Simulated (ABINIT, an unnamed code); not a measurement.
# Quasiparticle gap of K2LiAlH6 (Fm-3m) in ABINIT, part 2 of 3

How does a plane-wave GW calculation on K2LiAlH6 (Fm-3m) run from the first input to the gap?

ABINIT 10.8.3.22 (patched build); LDA and many-body steps on it, plane waves. Known limits of the many-body steps: not at the basis limit; coarse k mesh.

So far. Step 2 (Ground state): The gap is indirect, with the least direct gap 0.57 eV higher.

## Step 3: Bands along the symmetry lines

Level of this step: DFT, LDA, plane waves, norm-conserving pseudopotentials (ABINIT).

Levels along a band path, at the cheap level, show where the edges lie and whether the meshes to come will hold them.

Input file run.abi:

```
acell 3*1.0 Angstrom
rprim 
  -0.000000000000 3.880349530400 3.880349530400
  3.880349530400 0.000000000000 3.880349530400
  3.880349530400 3.880349530400 0.000000000000
ntypat 4
znucl 19 3 13 1
natom 10
typat 1 1 2 3 4 4 4 4 4 4
xred 
  0.750000000000 0.750000000000 0.750000000000
  0.250000000000 0.250000000000 0.250000000000
  0.500000000000 0.500000000000 0.500000000000
  0.000000000000 -0.000000000000 -0.000000000000
  0.772107360000 0.227892640000 0.227892640000
  0.772107360000 0.227892640000 0.772107360000
  0.227892640000 0.772107360000 0.772107360000
  0.227892640000 0.772107360000 0.227892640000
  0.227892640000 0.227892640000 0.772107360000
  0.772107360000 0.772107360000 0.227892640000
pp_dirpath "pseudos"
pseudos "K.upf, Li.upf, Al.upf, H.upf"
ecut 33
iscf -2
irdden 1
kptopt 0
nkpt 26
kpt 
  0.00000000 0.00000000 0.00000000
  0.12500000 0.00000000 0.12500000
  0.25000000 0.00000000 0.25000000
  0.37500000 0.00000000 0.37500000
  0.50000000 0.00000000 0.50000000
  0.53125000 0.06250000 0.53125000
  0.56250000 0.12500000 0.56250000
  0.59375000 0.18750000 0.59375000
  0.62500000 0.25000000 0.62500000
  0.37500000 0.37500000 0.75000000
  0.28125000 0.28125000 0.56250000
  0.18750000 0.18750000 0.37500000
  0.09375000 0.09375000 0.18750000
  0.00000000 0.00000000 0.00000000
  0.12500000 0.12500000 0.12500000
  0.25000000 0.25000000 0.25000000
  0.37500000 0.37500000 0.37500000
  0.50000000 0.50000000 0.50000000
  0.50000000 0.43750000 0.56250000
  0.50000000 0.37500000 0.62500000
  0.50000000 0.31250000 0.68750000
  0.50000000 0.25000000 0.75000000
  0.50000000 0.18750000 0.68750000
  0.50000000 0.12500000 0.62500000
  0.50000000 0.06250000 0.56250000
  0.50000000 0.00000000 0.50000000
istwfk *1
nband 22
nbdbuf 2
tolwfr 1e-08
nstep 40
prtwf 0
prtvol 0
indata_prefix "in"
outdata_prefix "out"
tmpdata_prefix "tmp"
```

Launch:

```console
> abinit run.abi > log
```

Numbers of over 12 decimals in the logs are rounded to 6 here.

Log:

```text
.Version 10.8.3.22 of ABINIT. v10.8.2 released Aug 2026.

 Symmetries : space group Fm -3 m (#225); Bravais cF (face-center cubic)
[... echo of the input left out ...]
== DATASET  1 ==================================================================
-   mpi_nproc: 1, omp_nthreads: -1 (-1 if OMP is not activated)

--- !DatasetInfo
iteration_state: {dtset: 1, }
dimensions: {natom: 10, nkpt: 26, mband: 22, nsppol: 1, nspinor: 1, nspden: 1, mpw: 7171, }
cutoff_energies: {ecut:  33.0, pawecutdg:  -1.0, }
electrons: {nelect:   3.00000000E+01, charge:   0.00000000E+00, occopt:   1.00000000E+00, tsmear:   1.00000000E-02, }

 Real(R)+Recip(G) space primitive vectors, cartesian coordinates (Bohr,Bohr^-1):
 R(1)=  0.0000000  7.3327979  7.3327979  G(1)= -0.0681868  0.0681868  0.0681868
 R(2)=  7.3327979  0.0000000  7.3327979  G(2)=  0.0681868 -0.0681868  0.0681868
 R(3)=  7.3327979  7.3327979  0.0000000  G(3)=  0.0681868  0.0681868 -0.0681868
 Unit cell volume ucvol=  7.8856798E+02 bohr^3
 Angles (23,13,12)=  6.00000000E+01  6.00000000E+01  6.00000000E+01 degrees

 getcut: wavevector=  0.0000  0.0000  0.0000  ngfft=  54  54  54
         ecut(hartree)=     33.000   => boxcut(ratio)=   2.01435

--- Pseudopotential description ------------------------------------------------
- K Generated using ONCVPSP code by D. R. Hamann
- 19.00000   9.00000  180309                  znucl, zion, pspdat
12 -1012 2 -1 2170                            pspcod,pspxc,lmax,lloc,mmax
     nproj     2     2     2
  pspatm : epsatm=    8.21740868
         --- l  ekb(1:nproj) -->
             0   10.940065    0.829722
             1    4.437415    0.568178
             2   -3.386874   -1.066382
 pspatm: atomic psp has been read  and splines computed

- Li Generated using ONCVPSP code by D. R. Hamann
-  3.00000   3.00000  180309                  znucl, zion, pspdat
12 -1012 1 -1 1944                            pspcod,pspxc,lmax,lloc,mmax
     nproj     2     2     0
  pspatm : epsatm=    2.61415252
         --- l  ekb(1:nproj) -->
[...]
pspatm: atomic psp has been read  and splines computed

- Al Generated using ONCVPSP code by D. R. Hamann
- 13.00000   3.00000  180309                  znucl, zion, pspdat
12 -1012 2 -1 1854                            pspcod,pspxc,lmax,lloc,mmax
     nproj     2     2     2
  pspatm : epsatm=    0.57439143
         --- l  ekb(1:nproj) -->
[...]
pspatm: atomic psp has been read  and splines computed

- H Generated using ONCVPSP code by D. R. Hamann
-  1.00000   1.00000  180309                  znucl, zion, pspdat
12 -1012 1 -1 1180                            pspcod,pspxc,lmax,lloc,mmax
     nproj     2     1     0
  pspatm : epsatm=    0.35439867
         --- l  ekb(1:nproj) -->
[...]
1   -0.275071
 pspatm: atomic psp has been read  and splines computed

[...]
Non-SCF case, kpt   26 (  0.50000  0.00000  0.50000), residuals and eigenvalues=
[...]
--- !ResultsGS
iteration_state: {dtset: 1, }
comment   : Summary of ground state results
lattice_vectors:
- [ -0.0000000,   7.3327979,   7.3327979, ]
- [  7.3327979,   0.0000000,   7.3327979, ]
- [  7.3327979,   7.3327979,   0.0000000, ]
lattice_lengths: [  10.37014,   10.37014,   10.37014, ]
lattice_angles: [ 60.000,  60.000,  60.000, ] # degrees, (23, 13, 12)
lattice_volume:   7.8856798E+02
convergence: {deltae:  0.000E+00, res2:  0.000E+00, residm:  9.967E-09, diffor:  0.000E+00, }
etotal    :  -7.28856105E+01
entropy   :   0.00000000E+00
fermie    :   8.08655080E-02
cartesian_stress_tensor: null
pressure_GPa: null
xred      :
- [  7.5000E-01,   7.5000E-01,   7.5000E-01,  K]
- [  2.5000E-01,   2.5000E-01,   2.5000E-01,  K]
- [  5.0000E-01,   5.0000E-01,   5.0000E-01, Li]
- [  0.0000E+00,   0.0000E+00,   0.0000E+00, Al]
- [  7.7211E-01,   2.2789E-01,   2.2789E-01,  H]
- [  7.7211E-01,   2.2789E-01,   7.7211E-01,  H]
- [  2.2789E-01,   7.7211E-01,   7.7211E-01,  H]
- [  2.2789E-01,   7.7211E-01,   2.2789E-01,  H]
- [  2.2789E-01,   2.2789E-01,   7.7211E-01,  H]
- [  7.7211E-01,   7.7211E-01,   2.2789E-01,  H]
cartesian_forces: null
force_length_stats: {min: null, max: null, mean: null, }

 Integrated electronic density in atomic spheres:
 ------------------------------------------------
 Atom  Sphere_radius  Integrated_density
[...]
================================================================================

 ----iterations are completed or convergence reached----

 Mean square residual over all n,k,spin=   61.568E-10; max=  99.673E-10
 reduced coordinates (array xred) for   10 atoms
[...]
0.227892640000      0.227892640000      0.772107360000
       0.772107360000      0.772107360000      0.227892640000

 cartesian coordinates (angstrom) at end:
[...]
9      3.880350     3.880350     1.768606
   10      3.880350     3.880350     5.992093
 length scales=  1.889726125908  1.889726125908  1.889726125908 bohr
              =  1.000000000000  1.000000000000  1.000000000000 angstroms
 prteigrs : about to open file out_EIG
 Eigenvalues (hartree) for nkpt=  26  k points:
 kpt#   1, nband= 22, wtk=  1.00000, kpt=  0.0000  0.0000  0.0000 (reduced coord)
[...]
kpt#   2, nband= 22, wtk=  1.00000, kpt=  0.1250  0.0000  0.1250 (reduced coord)
[...]
kpt#   3, nband= 22, wtk=  1.00000, kpt=  0.2500  0.0000  0.2500 (reduced coord)
[...]
kpt#  25, nband= 22, wtk=  1.00000, kpt=  0.5000  0.0625  0.5625 (reduced coord)
[...]
0.25614    0.25795    0.28235    0.30096    0.31658    0.32449
 kpt#  26, nband= 22, wtk=  1.00000, kpt=  0.5000  0.0000  0.5000 (reduced coord)
  -1.54991   -0.97863   -0.97793   -0.39190   -0.38810   -0.38810   -0.37685   -0.37685
  -0.37581   -0.13534   -0.05051   -0.01700   -0.01700   -0.00075    0.08087    0.20465
   0.25459    0.25459    0.28333    0.31459    0.31816    0.32307

== END DATASET(S) ==============================================================
================================================================================

 -outvars: echo values of variables after computation  --------
            nband          22
             nkpt          26
          spgroup         225
 [... the other variables as echoed above ...]

 Calculation completed.
```

Hardware: 1 MPI rank of Arm Neoverse V1, shared host.

Numbers from this step:

| Property | Result |
| --- | --- |
| gap | 2.154 eV |
| k of the valence top | 0.5, 0, 0.5 |
| k of the conduction bottom | 0, 0, 0 |
| least direct gap | 2.726 eV |

The gap is 2.154 eV, as in the run before at this level.

Electronic bands along the path, in eV, zero at the top of the highest filled band:

```tsv
point	band 12	band 13	band 14	band 15	band 16	band 17	band 18	band 19
Γ	-2.94	-2.94	-0.57	-0.57	2.15	5.14	5.14	5.14
halfway	-2.80	-2.80	-1.45	-0.31	3.39	4.34	4.94	4.94
X	-2.66	-2.66	-2.22	0.00	3.37	4.73	4.73	5.51
halfway	-2.85	-2.63	-2.04	-0.17	3.52	4.70	5.02	5.49
U	-3.14	-2.54	-1.73	-0.57	3.86	4.69	5.27	5.44
jump to K	-3.14	-2.54	-1.73	-0.57	3.86	4.69	5.27	5.44
halfway	-2.88	-2.55	-1.13	-0.79	3.23	4.78	4.86	5.22
Γ	-2.94	-2.94	-0.57	-0.57	2.15	5.14	5.14	5.14
halfway	-2.71	-2.71	-0.85	-0.85	2.84	4.42	5.31	5.72
L	-2.41	-2.41	-1.19	-1.19	2.95	3.96	5.85	5.85
halfway	-2.80	-2.52	-1.35	-0.99	3.67	4.53	5.05	5.34
W	-3.15	-2.90	-1.42	-0.80	4.42	4.42	5.36	5.36
halfway	-2.81	-2.81	-1.87	-0.32	3.67	4.90	5.06	5.26
X	-2.66	-2.66	-2.22	0.00	3.37	4.73	4.73	5.51
```

## Step 4: Empty states on the mesh, 2×2×2 mesh, 78 bands

The sums over transitions need many empty states on a uniform mesh; this step solves for them.

Input file run.abi:

```
acell 3*1.0 Angstrom
rprim 
  -0.000000000000 3.880349530400 3.880349530400
  3.880349530400 0.000000000000 3.880349530400
  3.880349530400 3.880349530400 0.000000000000
ntypat 4
znucl 19 3 13 1
natom 10
typat 1 1 2 3 4 4 4 4 4 4
xred 
  0.750000000000 0.750000000000 0.750000000000
  0.250000000000 0.250000000000 0.250000000000
  0.500000000000 0.500000000000 0.500000000000
  0.000000000000 -0.000000000000 -0.000000000000
  0.772107360000 0.227892640000 0.227892640000
  0.772107360000 0.227892640000 0.772107360000
  0.227892640000 0.772107360000 0.772107360000
  0.227892640000 0.772107360000 0.227892640000
  0.227892640000 0.227892640000 0.772107360000
  0.772107360000 0.772107360000 0.227892640000
pp_dirpath "pseudos"
pseudos "K.upf, Li.upf, Al.upf, H.upf"
ecut 33
ngkpt 2 2 2
nshiftk 1
shiftk 0 0 0
kptopt 1
chksymbreak 0
iscf -2
irdden 1
istwfk *1
nband 78
nbdbuf 6
tolwfr 1e-09
nstep 60
prtvol 0
indata_prefix "in"
outdata_prefix "out"
tmpdata_prefix "tmp"
```

Launch:

```console
> abinit run.abi > log
```

Log:

```text
.Version 10.8.3.22 of ABINIT. v10.8.2 released Aug 2026.

 Symmetries : space group Fm -3 m (#225); Bravais cF (face-center cubic)
[... echo of the input left out ...]
== DATASET  1 ==================================================================
-   mpi_nproc: 1, omp_nthreads: -1 (-1 if OMP is not activated)

--- !DatasetInfo
iteration_state: {dtset: 1, }
dimensions: {natom: 10, nkpt: 3, mband: 78, nsppol: 1, nspinor: 1, nspden: 1, mpw: 7144, }
cutoff_energies: {ecut:  33.0, pawecutdg:  -1.0, }
electrons: {nelect:   3.00000000E+01, charge:   0.00000000E+00, occopt:   1.00000000E+00, tsmear:   1.00000000E-02, }

 Real(R)+Recip(G) space primitive vectors, cartesian coordinates (Bohr,Bohr^-1):
 R(1)=  0.0000000  7.3327979  7.3327979  G(1)= -0.0681868  0.0681868  0.0681868
 R(2)=  7.3327979  0.0000000  7.3327979  G(2)=  0.0681868 -0.0681868  0.0681868
 R(3)=  7.3327979  7.3327979  0.0000000  G(3)=  0.0681868  0.0681868 -0.0681868
 Unit cell volume ucvol=  7.8856798E+02 bohr^3
 Angles (23,13,12)=  6.00000000E+01  6.00000000E+01  6.00000000E+01 degrees

 getcut: wavevector=  0.0000  0.0000  0.0000  ngfft=  54  54  54
         ecut(hartree)=     33.000   => boxcut(ratio)=   2.01435

--- Pseudopotential description ------------------------------------------------
- K Generated using ONCVPSP code by D. R. Hamann
- 19.00000   9.00000  180309                  znucl, zion, pspdat
12 -1012 2 -1 2170                            pspcod,pspxc,lmax,lloc,mmax
     nproj     2     2     2
  pspatm : epsatm=    8.21740868
         --- l  ekb(1:nproj) -->
             0   10.940065    0.829722
             1    4.437415    0.568178
             2   -3.386874   -1.066382
 pspatm: atomic psp has been read  and splines computed

- Li Generated using ONCVPSP code by D. R. Hamann
-  3.00000   3.00000  180309                  znucl, zion, pspdat
12 -1012 1 -1 1944                            pspcod,pspxc,lmax,lloc,mmax
     nproj     2     2     0
  pspatm : epsatm=    2.61415252
         --- l  ekb(1:nproj) -->
[...]
pspatm: atomic psp has been read  and splines computed

- Al Generated using ONCVPSP code by D. R. Hamann
- 13.00000   3.00000  180309                  znucl, zion, pspdat
12 -1012 2 -1 1854                            pspcod,pspxc,lmax,lloc,mmax
     nproj     2     2     2
  pspatm : epsatm=    0.57439143
         --- l  ekb(1:nproj) -->
[...]
pspatm: atomic psp has been read  and splines computed

- H Generated using ONCVPSP code by D. R. Hamann
-  1.00000   1.00000  180309                  znucl, zion, pspdat
12 -1012 1 -1 1180                            pspcod,pspxc,lmax,lloc,mmax
     nproj     2     1     0
  pspatm : epsatm=    0.35439867
         --- l  ekb(1:nproj) -->
[...]
1   -0.275071
 pspatm: atomic psp has been read  and splines computed

[...]
1.11E-09  2.39E-08  3.90E-08  2.93E-07  5.42E-06  4.20E-05
 -1.5499E+00 -9.7939E-01 -9.7726E-01 -3.8517E-01 -3.8517E-01 -3.8517E-01
 -3.7803E-01 -3.7803E-01 -3.7803E-01 -1.7227E-01 -2.6998E-02 -2.6998E-02
[...]
1.2018E+00  1.2018E+00  1.2446E+00  1.2446E+00  1.2552E+00  1.2554E+00
 prteigrs : prtvol=0 or 1, do not print more k-points.

--- !ResultsGS
iteration_state: {dtset: 1, }
comment   : Summary of ground state results
lattice_vectors:
- [ -0.0000000,   7.3327979,   7.3327979, ]
- [  7.3327979,   0.0000000,   7.3327979, ]
- [  7.3327979,   7.3327979,   0.0000000, ]
lattice_lengths: [  10.37014,   10.37014,   10.37014, ]
lattice_angles: [ 60.000,  60.000,  60.000, ] # degrees, (23, 13, 12)
lattice_volume:   7.8856798E+02
convergence: {deltae:  0.000E+00, res2:  0.000E+00, residm:  9.771E-10, diffor:  0.000E+00, }
etotal    :  -7.28856105E+01
entropy   :   0.00000000E+00
fermie    :   8.08655080E-02
cartesian_stress_tensor: null
pressure_GPa: null
xred      :
- [  7.5000E-01,   7.5000E-01,   7.5000E-01,  K]
- [  2.5000E-01,   2.5000E-01,   2.5000E-01,  K]
- [  5.0000E-01,   5.0000E-01,   5.0000E-01, Li]
- [  0.0000E+00,   0.0000E+00,   0.0000E+00, Al]
- [  7.7211E-01,   2.2789E-01,   2.2789E-01,  H]
- [  7.7211E-01,   2.2789E-01,   7.7211E-01,  H]
- [  2.2789E-01,   7.7211E-01,   7.7211E-01,  H]
- [  2.2789E-01,   7.7211E-01,   2.2789E-01,  H]
- [  2.2789E-01,   2.2789E-01,   7.7211E-01,  H]
- [  7.7211E-01,   7.7211E-01,   2.2789E-01,  H]
cartesian_forces: null
force_length_stats: {min: null, max: null, mean: null, }

 Integrated electronic density in atomic spheres:
 ------------------------------------------------
 Atom  Sphere_radius  Integrated_density
[...]
================================================================================

 ----iterations are completed or convergence reached----

 Mean square residual over all n,k,spin=   46.122E-11; max=  97.714E-11
 reduced coordinates (array xred) for   10 atoms
[...]
0.227892640000      0.227892640000      0.772107360000
       0.772107360000      0.772107360000      0.227892640000

 cartesian coordinates (angstrom) at end:
    1      5.820524     5.820524     5.820524
    2      1.940175     1.940175     1.940175
    3      3.880350     3.880350     3.880350
[...]
9      3.880350     3.880350     1.768606
   10      3.880350     3.880350     5.992093
 length scales=  1.889726125908  1.889726125908  1.889726125908 bohr
              =  1.000000000000  1.000000000000  1.000000000000 angstroms
 prteigrs : about to open file out_EIG
 Eigenvalues (hartree) for nkpt=   3  k points:
 kpt#   1, nband= 78, wtk=  0.12500, kpt=  0.0000  0.0000  0.0000 (reduced coord)
[...]
0.88720    0.92814    0.92814    0.92814    0.95674    0.99835    0.99835    0.99835
   1.05912    1.09880    1.09880    1.09880    1.12527    1.12527    1.12527    1.20179
   1.20179    1.20179    1.24458    1.24458    1.25523    1.25540
 prteigrs : prtvol=0 or 1, do not print more k-points.

== END DATASET(S) ==============================================================
================================================================================

 -outvars: echo values of variables after computation  --------
            nband          78
             nkpt           3
          spgroup         225
 [... the other variables as echoed above ...]

 Calculation completed.
```

This step gave:

| Quantity | Value |
| --- | --- |
| gap | 2.154 eV |
| k of the valence top | 0.5, 0.5, 0 |
| k of the conduction bottom | 0, 0, 0 |
| least direct gap | 2.726 eV |
| k points computed | 3 |
| lowest point of the top converged band, above the valence top | 28.48 eV |

On this mesh the gap is 2.154 eV.

## Step 5: Screening, 2×2×2 mesh, 72 bands, screening to 98 eV

The RPA dielectric matrix is built and inverted for each q.

This step: RPA screening on LDA, plane waves, norm-conserving pseudopotentials.

Edit run.abi of step 4 so:

```diff
@@ -28,10 +28,11 @@
 chksymbreak 0
-iscf -2
-irdden 1
 istwfk *1
-nband 78
-nbdbuf 6
-tolwfr 1e-09
-nstep 60
-prtvol 0
+occopt 1
+irdwfk 1
+optdriver 3
+nband 72
+ecuteps 3.6
+inclvkb 2
+awtr 1
+symchi 1
 indata_prefix "in"
```

Launch:

```console
> abinit run.abi > log
```

Log:

```text
.Version 10.8.3.22 of ABINIT. v10.8.2 released Aug 2026.

 Symmetries : space group Fm -3 m (#225); Bravais cF (face-center cubic)
[... echo of the input left out ...]
== DATASET  1 ==================================================================
-   mpi_nproc: 1, omp_nthreads: -1 (-1 if OMP is not activated)

--- !DatasetInfo
iteration_state: {dtset: 1, }
dimensions: {natom: 10, nkpt: 3, mband: 72, nsppol: 1, nspinor: 1, nspden: 1, mpw: 7144, }
cutoff_energies: {ecut:  33.0, pawecutdg:  -1.0, }
electrons: {nelect:   3.00000000E+01, charge:   0.00000000E+00, occopt:   1.00000000E+00, tsmear:   1.00000000E-02, }

 SCREENING: Calculation of the susceptibility and dielectric matrices

 Based on a program developped by R.W. Godby, V. Olevano, G. Onida, and L. Reining.
 Incorporated in ABINIT by V. Olevano, G.-M. Rignanese, and M. Torrent.
.Using double precision arithmetic ; gwpc =  8

[... cell and pseudopotentials left out ...]
--------------------------------------------------------------------------------

 ==== K-mesh for the wavefunctions ====
 Number of points in the irreducible wedge :     3
[... list of points left out ...]
 Together with 48 symmetry operations and time-reversal symmetry
 yields     8 points in the full Brillouin Zone.

 ==== Q-mesh for the screening function ====
 Number of points in the irreducible wedge :     3
[... list of points left out ...]
 Together with 48 symmetry operations and time-reversal symmetry
 yields     8 points in the full Brillouin Zone.

 setmesh: FFT mesh size selected  =    36x   36x   36
          total number of points  =        46656

 vcoul_init : cutoff-mode = AUXILIARY_FUNCTION
 q-points for optical limit:   1
     1)      0.000010    0.000020    0.000030

- screening: taking advantage of time-reversal symmetry
- Maximum band index for partially occupied states nbvw = 15
- Remaining bands to be divided among processors   nbcw = 57
- Number of bands treated by each node ~57

 Number of electrons calculated from density =   30.0000; Expected =   30.0000
 average of density, n =  0.038044
 r_s =    1.8445
 omega_plasma =   18.8147 [eV]

 calculating chi0 at frequencies [eV] :
  1    0.000000E+00    0.000000E+00
  2    0.000000E+00    1.881467E+01

--------------------------------------------------------------------------------
  q-point number  1        q = ( 0.000000, 0.000000, 0.000000) [r.l.u.]
--------------------------------------------------------------------------------
[... chi0 elements left out ...]
 For q-point:  0.000010 0.000020 0.000030
  dielectric constant =   4.2263
  dielectric constant without local fields =   4.8218

  Average fulfillment of the sum rule on Im[epsilon] for q-point    1 :     54.37  [%]
[... wings left out ...]
  q-point number  2        q = ( 0.500000, 0.000000, 0.000000) [r.l.u.]
--------------------------------------------------------------------------------
[... chi0 elements left out ...]
  Average fulfillment of the sum rule on Im[epsilon] for q-point    2 :     62.18  [%]

 [... 1 further q-points ...]
```

This step gave:

* ε∞ with local fields, on this mesh, along the program's q direction: 4.226
* the same without local fields: 4.822
* plasma frequency: 18.81 eV
* plane waves in the screening matrix: 259

Local fields lower ε∞ by 12 %. On a Γ-centred mesh this coarse the value itself is usually too large, while a short band sum pulls it down.

(Continued in part 3 of 3.)

[Paths, hosts, dates, memory and timing lines, banners, echoed tables and standing remarks are left out of the program output.]

[Logs are printed without paths, hosts, clocks, repeated set-up lines and the standing remarks that a program may print on its own settings, such as how far it seeks lower states.]

[Runs of the session that timed out or met a known fault of the program may be left out.]

[Hosts, paths, dates, database ids (printed as entryN), source tags and the programs' standing remarks are cut or masked in the printed files.]

[G0W0 gaps are taken among the corrected bands and points alone; a level outside them can change the order at an edge.]

[Where the unnamed code stands beside ABINIT at settings called matched, ABINIT's density can come from a denser mesh and the files from another edition; pairs whose starting gaps differed by over 0.03 eV were left out, so agreement reads better than it is.]
